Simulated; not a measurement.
# V_Li-H2 (+1) in a 54-atom cell of LiF (Fm-3m)

Aim: the structure, spin and electronic states of V_Li-H2 in LiF (Fm-3m) with charge +1. The model is a cell of 54 host atoms with 1 Li taken out and 2 H put in.

Main program and level: unnamed code; plane-wave PAW DFT, PBEsol; relaxation and single points of a defect supercell at fixed charge in a uniform background.

### Step 1. The starting structure

The cell holds 55 atoms: 26 Li, 27 F and 2 H. Cell: a = 8.499 Å, b = 8.499 Å, c = 8.499 Å, α = 60.0°, β = 60.0°, γ = 60.0°. It derives from LiF (space group Fm-3m). Nearest the centre at fractional (0.667, 0.667, 0.333): H54 at 1.02 Å, H55 at 1.02 Å, F28 at 2.00 Å, F32 at 2.00 Å, F44 at 2.00 Å, F34 at 2.00 Å, F46 at 2.00 Å, F50 at 2.00 Å. The cell carries charge +1.

Known beforehand: the electronic dielectric constant, 2.09, and the static one, 9.46, from a response run on this crystal (DFPT, PBEsol) at that run's own cell.

The cell's shortest repeat is 8.5 Å.

### Step 2. Relaxing the atoms, PBEsol

Random displacements of about 0.05 Å break the site symmetry at the start, so that the relaxation can reach a distorted minimum if there is one. Forces are taken at one point at (¼, ¼, ¼). The cell holds 1 electron fewer than the neutral one, with a uniform background that keeps it neutral on the whole.

File qp1.relax/input.yaml:

```yaml
crystal:
  lattice:
    - [0.0, 6.00988155, 6.00988155]
    - [6.00988155, 0.0, 6.00988155]
    - [6.00988155, 6.00988155, 0.0]
  atoms:
    - { symbol: Li, position: [0.0, 0.0, 0.0] }
    - { symbol: F, position: [0.16666667, 0.16666667, 0.16666667] }
    - { symbol: Li, position: [0.0, 0.0, 0.33333333] }
    - { symbol: F, position: [0.16666667, 0.16666667, 0.5] }
    - { symbol: Li, position: [0.0, 0.0, 0.66666667] }
    - { symbol: F, position: [0.16666667, 0.16666667, 0.83333333] }
    - { symbol: Li, position: [0.0, 0.33333333, 0.0] }
    - { symbol: F, position: [0.16666667, 0.5, 0.16666667] }
    - { symbol: Li, position: [0.0, 0.33333333, 0.33333333] }
    - { symbol: F, position: [0.16666667, 0.5, 0.5] }
    - { symbol: Li, position: [0.0, 0.33333333, 0.66666667] }
    - { symbol: F, position: [0.16666667, 0.5, 0.83333333] }
    - { symbol: Li, position: [0.0, 0.66666667, 0.0] }
    - { symbol: F, position: [0.16666667, 0.83333333, 0.16666667] }
    - { symbol: Li, position: [0.0, 0.66666667, 0.33333333] }
    - { symbol: F, position: [0.16666667, 0.83333333, 0.5] }
    - { symbol: Li, position: [0.0, 0.66666667, 0.66666667] }
    - { symbol: F, position: [0.16666667, 0.83333333, 0.83333333] }
    - { symbol: Li, position: [0.33333333, 0.0, 0.0] }
    - { symbol: F, position: [0.5, 0.16666667, 0.16666667] }
    - { symbol: Li, position: [0.33333333, 0.0, 0.33333333] }
    - { symbol: F, position: [0.5, 0.16666667, 0.5] }
    - { symbol: Li, position: [0.33333333, 0.0, 0.66666667] }
    - { symbol: F, position: [0.5, 0.16666667, 0.83333333] }
    - { symbol: Li, position: [0.33333333, 0.33333333, 0.0] }
    - { symbol: F, position: [0.5, 0.5, 0.16666667] }
    - { symbol: Li, position: [0.33333333, 0.33333333, 0.33333333] }
    - { symbol: F, position: [0.5, 0.5, 0.5] }
    - { symbol: Li, position: [0.33333333, 0.33333333, 0.66666667] }
    - { symbol: F, position: [0.5, 0.5, 0.83333333] }
    - { symbol: Li, position: [0.33333333, 0.66666667, 0.0] }
    - { symbol: F, position: [0.5, 0.83333333, 0.16666667] }
    - { symbol: Li, position: [0.33333333, 0.66666667, 0.33333333] }
    - { symbol: F, position: [0.5, 0.83333333, 0.5] }
    - { symbol: Li, position: [0.33333333, 0.66666667, 0.66666667] }
    - { symbol: F, position: [0.5, 0.83333333, 0.83333333] }
    - { symbol: Li, position: [0.66666667, 0.0, 0.0] }
    - { symbol: F, position: [0.83333333, 0.16666667, 0.16666667] }
    - { symbol: Li, position: [0.66666667, 0.0, 0.33333333] }
    - { symbol: F, position: [0.83333333, 0.16666667, 0.5] }
    - { symbol: Li, position: [0.66666667, 0.0, 0.66666667] }
    - { symbol: F, position: [0.83333333, 0.16666667, 0.83333333] }
    - { symbol: Li, position: [0.66666667, 0.33333333, 0.0] }
    - { symbol: F, position: [0.83333333, 0.5, 0.16666667] }
    - { symbol: Li, position: [0.66666667, 0.33333333, 0.33333333] }
    - { symbol: F, position: [0.83333333, 0.5, 0.5] }
    - { symbol: Li, position: [0.66666667, 0.33333333, 0.66666667] }
    - { symbol: F, position: [0.83333333, 0.5, 0.83333333] }
    - { symbol: Li, position: [0.66666667, 0.66666667, 0.0] }
    - { symbol: F, position: [0.83333333, 0.83333333, 0.16666667] }
    - { symbol: F, position: [0.83333333, 0.83333333, 0.5] }
    - { symbol: Li, position: [0.66666667, 0.66666667, 0.66666667] }
    - { symbol: F, position: [0.83333333, 0.83333333, 0.83333333] }
    - { symbol: H, position: [0.581631, 0.581631, 0.418369] }
    - { symbol: H, position: [0.581631, 0.751703, 0.248297] }
  host:
    repeats: [3, 3, 3]
    atoms:
      - { symbol: Li, position: [0.0, 0.0, 0.0] }
      - { symbol: F, position: [0.5, 0.5, 0.5] }
total_charge: 1
basis:
  ecutwfc: 420
  xc_grid: 2
hamiltonian:
  xc: pbesol
  pseudopotentials: { kind: paw, paw: { folder: soft_1 }, xc_functional: pbe }
kpoints:
  mp_grid: { grid: [1, 1, 1], shift: [0.25, 0.25, 0.25] }
scf:
  occupations: { method: fixed }
  max_iter: 100
output:
  forces: true
  charged_corrections:
    epsilon: 2.09
    static_epsilon: 9.46
    defect_position: [0.666667, 0.666667, 0.333333]
relax:
  f_tol: 0.02
  max_steps: 80
  random_displacement: { amplitude: 0.05, seed: 6518 }
checkpoint:
  write: "../qp1.relax.run"
  compress: false
  write_wavefunctions: true
  write_every: 100000
```

Command:

```bash
$ dft run input.yaml --threads 4 --pin off --max-ram 7536MiB --backend cpu --events-out ev --progress --plain --runs-dir out
```

Numbers of over 12 decimals in the logs are rounded to 6 here.

The log of the run:

```text
[... repeated set-up lines and file paths are left out, and long positions are rounded to six places ...]
Engine: dft, aarch64-unknown-linux-gnu
Pseudopotentials: kind: paw
Pseudopotential: Li, paw, valence charge 3, recommended cutoff 420 eV (normal), soft_1/Li.paw
Pseudopotential: F, paw, valence charge 7, recommended cutoff 420 eV (normal), soft_1/F.paw
Pseudopotential: H, paw, valence charge 1, recommended cutoff 420 eV (normal), soft_1/H.paw
Functional definition: PBEsol
  exchange = pbesol_x
  correlation = pbesol_c
Crystal: 55 atoms, lattice volume = 434.138 Å³
Basis set: ecut = 420 eV, 8441 PW (Γ), exchange–correlation on 120×120×120 points (8 copies of the dense FFT grid, shifted against one another)
Bands: 189, of which v1, the nominal top of the filled ones, is band 134 counted from 1 (133 counted from 0)
Symmetry: 1 space group operations
k-points: 1
Non-local potential: Li, projectors of the file, l = 0: 3, l = 1: 2, l = 2: 1
Non-local potential: F, projectors of the file, l = 0: 2, l = 1: 2, l = 2: 1
Non-local potential: H, projectors of the file, l = 0: 2, l = 1: 1
PAW form: soft (Blöchl's): semilocal exchange-correlation on the pseudo side does not see the compensation charge
PAW frozen core: F, regenerated for the run's functional, and the local potential with it (the file was generated under x = pbe(κ = 0.804, μ = 0.219515), c = pbe(β = 0.066725))
PAW one-centre angular grid: Li, 110 points (default); XC on 64 Gauss nodes
PAW one-centre angular grid: F, 110 points (default); XC on 64 Gauss nodes
PAW one-centre angular grid: H, 110 points (default); XC on 64 Gauss nodes
Initial density: superposition of atomic densities (chi_scale 0.1, normalization cell, long waves kept (reshape's long-wave potential 0.13 eV rms))
Initial wavefunctions: pseudopotential atomic-orbital guess
Functional: x = pbesol(κ = 0.804, μ = 0.123457), c = pbesol(β = 0.046)
SCF iter   1: F=—  HF=-27003.715451 eV  |F-HF|=—  |Δ(HF+E_count)|=         —  Δρ=6.32e-2  dr2=1.54e1  ethr=3.10e-3  ⟨swp⟩=5.0  Hψ=575  notcnv=0  defer=48
preconditioner: auto → Resta (q_TF=auto, 2.518 Å⁻¹)  ε∞=2.7  [insulator: Δε(μ)=7.153 eV  Ē_g=19.925 eV  n_scr=112 (ndim 8)  ℏωp=26.2 eV  f_vac=0.000  ε∞_Penn≈2.7]
SCF iter   2: F=—  HF=-27003.322932 eV  |F-HF|=—  |Δ(HF+E_count)|=   3.93e-1  Δρ=3.60e-2  dr2=5.15e0  ethr=3.10e-3  ⟨swp⟩=3.0  Hψ=283  notcnv=0  defer=52
SCF iter   3: F=—  HF=-27003.175262 eV  |F-HF|=—  |Δ(HF+E_count)|=   1.48e-1  Δρ=1.86e-2  dr2=8.47e-1  ethr=1.92e-3  ⟨swp⟩=3.0  Hψ=316  notcnv=0  defer=52
SCF iter   4: F=—  HF=-27002.925659 eV  |F-HF|=—  |Δ(HF+E_count)|=   2.50e-1  Δρ=2.92e-3  dr2=2.75e-2  ethr=3.16e-4  ⟨swp⟩=3.0  Hψ=310  notcnv=0  defer=53
SCF iter   5: F=—  HF=-27002.934697 eV  |F-HF|=—  |Δ(HF+E_count)|=   9.04e-3  Δρ=1.00e-3  dr2=2.50e-3  ethr=1.03e-5  ⟨swp⟩=3.0  Hψ=282  notcnv=0  defer=53
SCF iter   6: F=—  HF=-27002.934866 eV  |F-HF|=—  |Δ(HF+E_count)|=   1.69e-4  Δρ=4.58e-4  dr2=5.37e-4  ethr=9.33e-7  ⟨swp⟩=3.0  Hψ=254  notcnv=0  defer=53
SCF iter   7: F=—  HF=-27002.934789 eV  |F-HF|=—  |Δ(HF+E_count)|=   7.72e-5  Δρ=7.98e-5  dr2=1.93e-5  ethr=2.00e-7  ⟨swp⟩=3.0  Hψ=229  notcnv=0  defer=53
SCF iter   8: F=-27002.934795 eV  HF=-27002.934799 eV  |F-HF|=4.39e-6  |Δ(HF+E_count)|=   1.06e-5  Δρ=5.13e-5  dr2=7.06e-6  ethr=3.73e-9  ⟨swp⟩=4.0  Hψ=542  notcnv=0
SCF 1 converged in 8 iterations: F = -27002.934795 eV  dr2 = 7.06e-6
  greatest PAW one-centre occupation: 1.000 electrons in one spin orbital (limit 2), on the Li atom at site 22 (counted from 0), in its partial waves of l = 0
relax step   1: F+E_penalty+E_count = -27002.93479505 eV  Δ(F+E_penalty+E_count) = +0.000e0 eV  max|allowed force component| = 1.682e0 eV/Å  Δτ_max = 0.0000 Å  (8 SCF iters, dr2 threshold 1.00e-5 eV, accepted)
[... the SCF cycles and remarks between the steps are left out from here to the last step ...]
relax step   2: F+E_penalty+E_count = -27004.51831366 eV  Δ(F+E_penalty+E_count) = -1.584e0 eV  max|allowed force component| = 1.190e0 eV/Å  Δτ_max = 0.1949 Å  (6 SCF iters, dr2 threshold 1.00e-4 eV, accepted)
relax step   3: F+E_penalty+E_count = -27005.47631227 eV  Δ(F+E_penalty+E_count) = -9.580e-1 eV  max|allowed force component| = 8.861e-1 eV/Å  Δτ_max = 0.1956 Å  (6 SCF iters, dr2 threshold 8.86e-5 eV, accepted)
relax step   4: F+E_penalty+E_count = -27005.88630747 eV  Δ(F+E_penalty+E_count) = -4.100e-1 eV  max|allowed force component| = 4.182e-1 eV/Å  Δτ_max = 0.2000 Å  (6 SCF iters, dr2 threshold 1.00e-4 eV, accepted)
relax step   5: F+E_penalty+E_count = -27006.15274195 eV  Δ(F+E_penalty+E_count) = -2.664e-1 eV  max|allowed force component| = 1.687e-1 eV/Å  Δτ_max = 0.2000 Å  (6 SCF iters, dr2 threshold 3.90e-5 eV, accepted)
relax step   6: F+E_penalty+E_count = -27006.17007135 eV  Δ(F+E_penalty+E_count) = -1.733e-2 eV  max|allowed force component| = 8.599e-2 eV/Å  Δτ_max = 0.0455 Å  (6 SCF iters, dr2 threshold 4.63e-6 eV, accepted)
relax step   7: F+E_penalty+E_count = -27006.17148517 eV  Δ(F+E_penalty+E_count) = -1.414e-3 eV  max|allowed force component| = 4.005e-3 eV/Å  Δτ_max = 0.0109 Å  (5 SCF iters, dr2 threshold 1.20e-6 eV, accepted)
iter 1 solved again at ethr=2.66e-10 eV; its pass at ethr=3.10e-3 eV (dr2=7.14e-7 eV) is discarded
SCF iter   1: F=—  HF=-27006.171606 eV  |F-HF|=—  |Δ(HF+E_count)|=         —  Δρ=1.64e-5  dr2=7.14e-7  ethr=2.66e-10  ⟨swp⟩=1.0  Hψ=442  notcnv=0  defer=46
SCF iter   2: F=—  HF=-27006.171486 eV  |F-HF|=—  |Δ(HF+E_count)|=   1.20e-4  Δρ=4.93e-6  dr2=8.06e-8  ethr=3.73e-11  ⟨swp⟩=3.0  Hψ=683  notcnv=0
SCF iter   3: F=-27006.171486 eV  HF=-27006.171486 eV  |F-HF|=7.35e-9  |Δ(HF+E_count)|=   7.06e-9  Δρ=2.35e-6  dr2=2.89e-8  ethr=3.01e-11  ⟨swp⟩=3.0  Hψ=493  notcnv=0
SCF 8 converged in 3 iterations: F = -27006.171486 eV  dr2 = 2.89e-8
relax step   8: F+E_penalty+E_count = -27006.17148556 eV  Δ(F+E_penalty+E_count) = -3.909e-7 eV  max|allowed force component| = 4.004e-3 eV/Å  Δτ_max = 0.0000 Å  (3 SCF iters, accepted)
NSCF: frozen V_eff on 1 k-points
the band table was solved once a step of the walk had ended and its energy, with any forces and stress, was formed, with the checks that follow a solve (909 applications of the Hamiltonian). They found nothing against the state; [...]
SCF converged after 3 iterations
Free energy (F): -27006.171486 eV
Harris-Foulkes:  -27006.171486 eV  (|F-HF|=7.35e-9)
Internal energy: -27006.171486 eV  (E = F + TS)
E sigma→0 (E₀):  -27006.171486 eV
Fermi energy:    0.986009 eV
--- Per-component energies (eV) ---
  E_band       = -3105.107052
  E_kinetic    = 5821.746551
  E_local      = -17568.765711  (includes V_loc(G=0)·N_el)
  E_nonlocal   = 1859.683391
  E_hartree    = 6086.295142
  E_xc         = -2317.168901
  E_vxc        = -2993.409452  (∫ρ·V_xc dr)
  E_paw        = -5942.037410  (= ΣΔE_a)
  E_vpaw       = -2396.977296  (= ΣTr[D̂ρ^β])
  E_aug_tail   = 0.024809  (compensation charges beyond the density's cutoff)
  E_ewald      = -14947.095307
  E_core_change = 1.145952  (= ΣΔE_core)
  E_smearing   = -0.000000  (= −TS)
  E_closure    = 0.000000  (closes the sum)
  E_deformation_potential = 15.548048  (in the stress; not in F)
  Σ components = -27006.171486   (vs F -27006.171486, Δ=0.00e0)
--- Forces (eV/Å), atoms counted from 1 ---
  atom   1  Li    -0.00028367    -0.00031734     0.00081754
  atom   2  F     -0.00040841     0.00048714    -0.00037135
  [... 25 atoms left out ...]
  atom  28  F      0.00045437    -0.00193515    -0.00400083
  [... 3 atoms left out ...]
  atom  32  F     -0.00029343    -0.00349485    -0.00185577
  [... 1 atom left out ...]
  atom  34  F      0.00341730     0.00010901     0.00002837
  atom  35  Li     0.00014404     0.00009065     0.00034912
  [... 8 atoms left out ...]
  atom  44  F     -0.00310832     0.00005565    -0.00008126
  [... 1 atom left out ...]
  atom  46  F      0.00092586     0.00251562     0.00194868
  [... 3 atoms left out ...]
  atom  50  F      0.00135704     0.00111157     0.00253135
  [... 1 atom left out ...]
  atom  52  Li     0.00054823    -0.00047952     0.00022623
  [... 1 atom left out ...]
  atom  54  H      0.00029498    -0.00302083     0.00229945
  atom  55  H      0.00025648     0.00229524    -0.00196967
  max |Σ_I F_I| component: 1.88e-4 eV/Å
--- Charged-cell corrections in eV (Makov–Payne, q = +1.000 e, ε = 9.460) ---
  F (periodic)     = -27006.171486  (uncorrected; the corrections below are reported, never added to it)
  E_corr1          = +0.290309  (monopole, q²α_M/2εL)
  F Makov-Payne    = -27005.881176  (F + E_corr1; no measured alignment; for a localised charge, not one spread in a band: unchecked)
  no potential alignment in this run, which stands beside a crystal: run the host's input off dft write-host-input, and read the two finished runs by dft place-levels (neither reads a slab, a wire or a sheet, whose cell leaves a vacuum)
--- Band table (eV) ---
  k-point 0: bands = ["-39.4498", "-39.4170", "-39.4064", "-39.4052", [... 181 left out ...] "18.2273", "18.4098", "18.4101", "18.5921"]
--- Relaxed structure (8 steps of the walk, 8 accepted, 0 SCFs on fresh bases) ---
  F+E_penalty+E_count = -27006.17148556 eV   max|allowed force component| = 4.004e-3 eV/Å
  atoms:
    - { symbol: Li, position: [0.002017, 0.004785, -0.005242] }
    - { symbol: F, position: [0.172258, 0.158165, 0.165495] }
    [... 25 atoms left out ...]
    - { symbol: F, position: [0.529310, 0.508681, 0.491367] }
    [... 3 atoms left out ...]
    - { symbol: F, position: [0.529243, 0.824329, 0.175760] }
    [... 1 atom left out ...]
    - { symbol: F, position: [0.483268, 0.847510, 0.514595] }
    - { symbol: Li, position: [0.328577, 0.676308, 0.670627] }
    [... 8 atoms left out ...]
    - { symbol: F, position: [0.845208, 0.484942, 0.152020] }
    [... 1 atom left out ...]
    - { symbol: F, position: [0.799405, 0.508062, 0.490886] }
    [... 3 atoms left out ...]
    - { symbol: F, position: [0.799373, 0.823764, 0.175168] }
    [... 1 atom left out ...]
    - { symbol: Li, position: [0.652573, 0.676376, 0.670686] }
    [... 1 atom left out ...]
    - { symbol: H, position: [0.664315, 0.532064, 0.467425] }
    - { symbol: H, position: [0.664265, 0.800344, 0.199155] }
```

Run time: 27 s. Hardware: 4 threads of Arm Neoverse V1, shared host; peak memory 0.79 GiB; 99 s of CPU time.

Step by step:

| step | energy less that of the first step (eV) | largest force component (eV/Å) |
| --- | --- | --- |
| 1 | 0.0000 | 1.6823 |
| 2 | -1.5835 | 1.1903 |
| 3 | -2.5415 | 0.8861 |
| 4 | -2.9515 | 0.4182 |
| 5 | -3.2179 | 0.1687 |
| 6 | -3.2353 | 0.0860 |
| 7 | -3.2367 | 0.0040 |
| 8 | -3.2367 | 0.0040 |

The atoms that moved most (Å, from the sites as typed, ahead of the random displacement, the mean shift of all atoms taken out):

| atom | dx | dy | dz | length |
| --- | --- | --- | --- | --- |
| H54 | 0.000 | 0.788 | 0.198 | 0.812 |
| H55 | 0.000 | 0.198 | 0.788 | 0.812 |
| F50 | -0.004 | -0.157 | -0.263 | 0.306 |
| F46 | -0.004 | -0.262 | -0.157 | 0.306 |
| F28 | 0.003 | 0.120 | 0.227 | 0.257 |
| F32 | 0.003 | 0.227 | 0.120 | 0.257 |
| Li37 | 0.000 | -0.160 | 0.123 | 0.201 |
| Li47 | 0.000 | 0.122 | -0.160 | 0.201 |

The largest force component ends at 0.0040 eV/Å, within the tolerance of 0.02 eV/Å. The energy fell by 3.24 eV, counted from the randomly displaced start.

Neighbours of the ideal centre at the end:

| atom | distance (Å) |
| --- | --- |
| H55 | 1.139 |
| H54 | 1.142 |
| F50 | 1.748 |
| F46 | 1.752 |
| F32 | 1.777 |
| F28 | 1.779 |
| F34 | 2.176 |
| F44 | 2.182 |

Neighbours of the added atoms: H54: F28 1.16, F46 1.16, Li47 1.89 Å; H55: F32 1.16, F50 1.16, Li37 1.89 Å.

Among the atoms that came to bonding distance: F50–H55 1.16 Å (from 2.25); F46–H54 1.16 Å (from 2.25).

(Part 1 of 2 ends here.)

[Logs are printed without paths, hosts, clocks, repeated set-up lines and the standing remarks that a program may print on its own settings, such as how far it seeks lower states.]

[Hosts, paths, dates, database ids (printed as entryN), source tags and the programs' standing remarks are cut or masked in the printed files.]

[A defect's name tells the site on which it was built; relaxed atoms can leave that site.]

[For some hosts the program warned that the k-mesh of the response run may be too coarse for force constants and the static dielectric constant; such warnings are not shown here.]
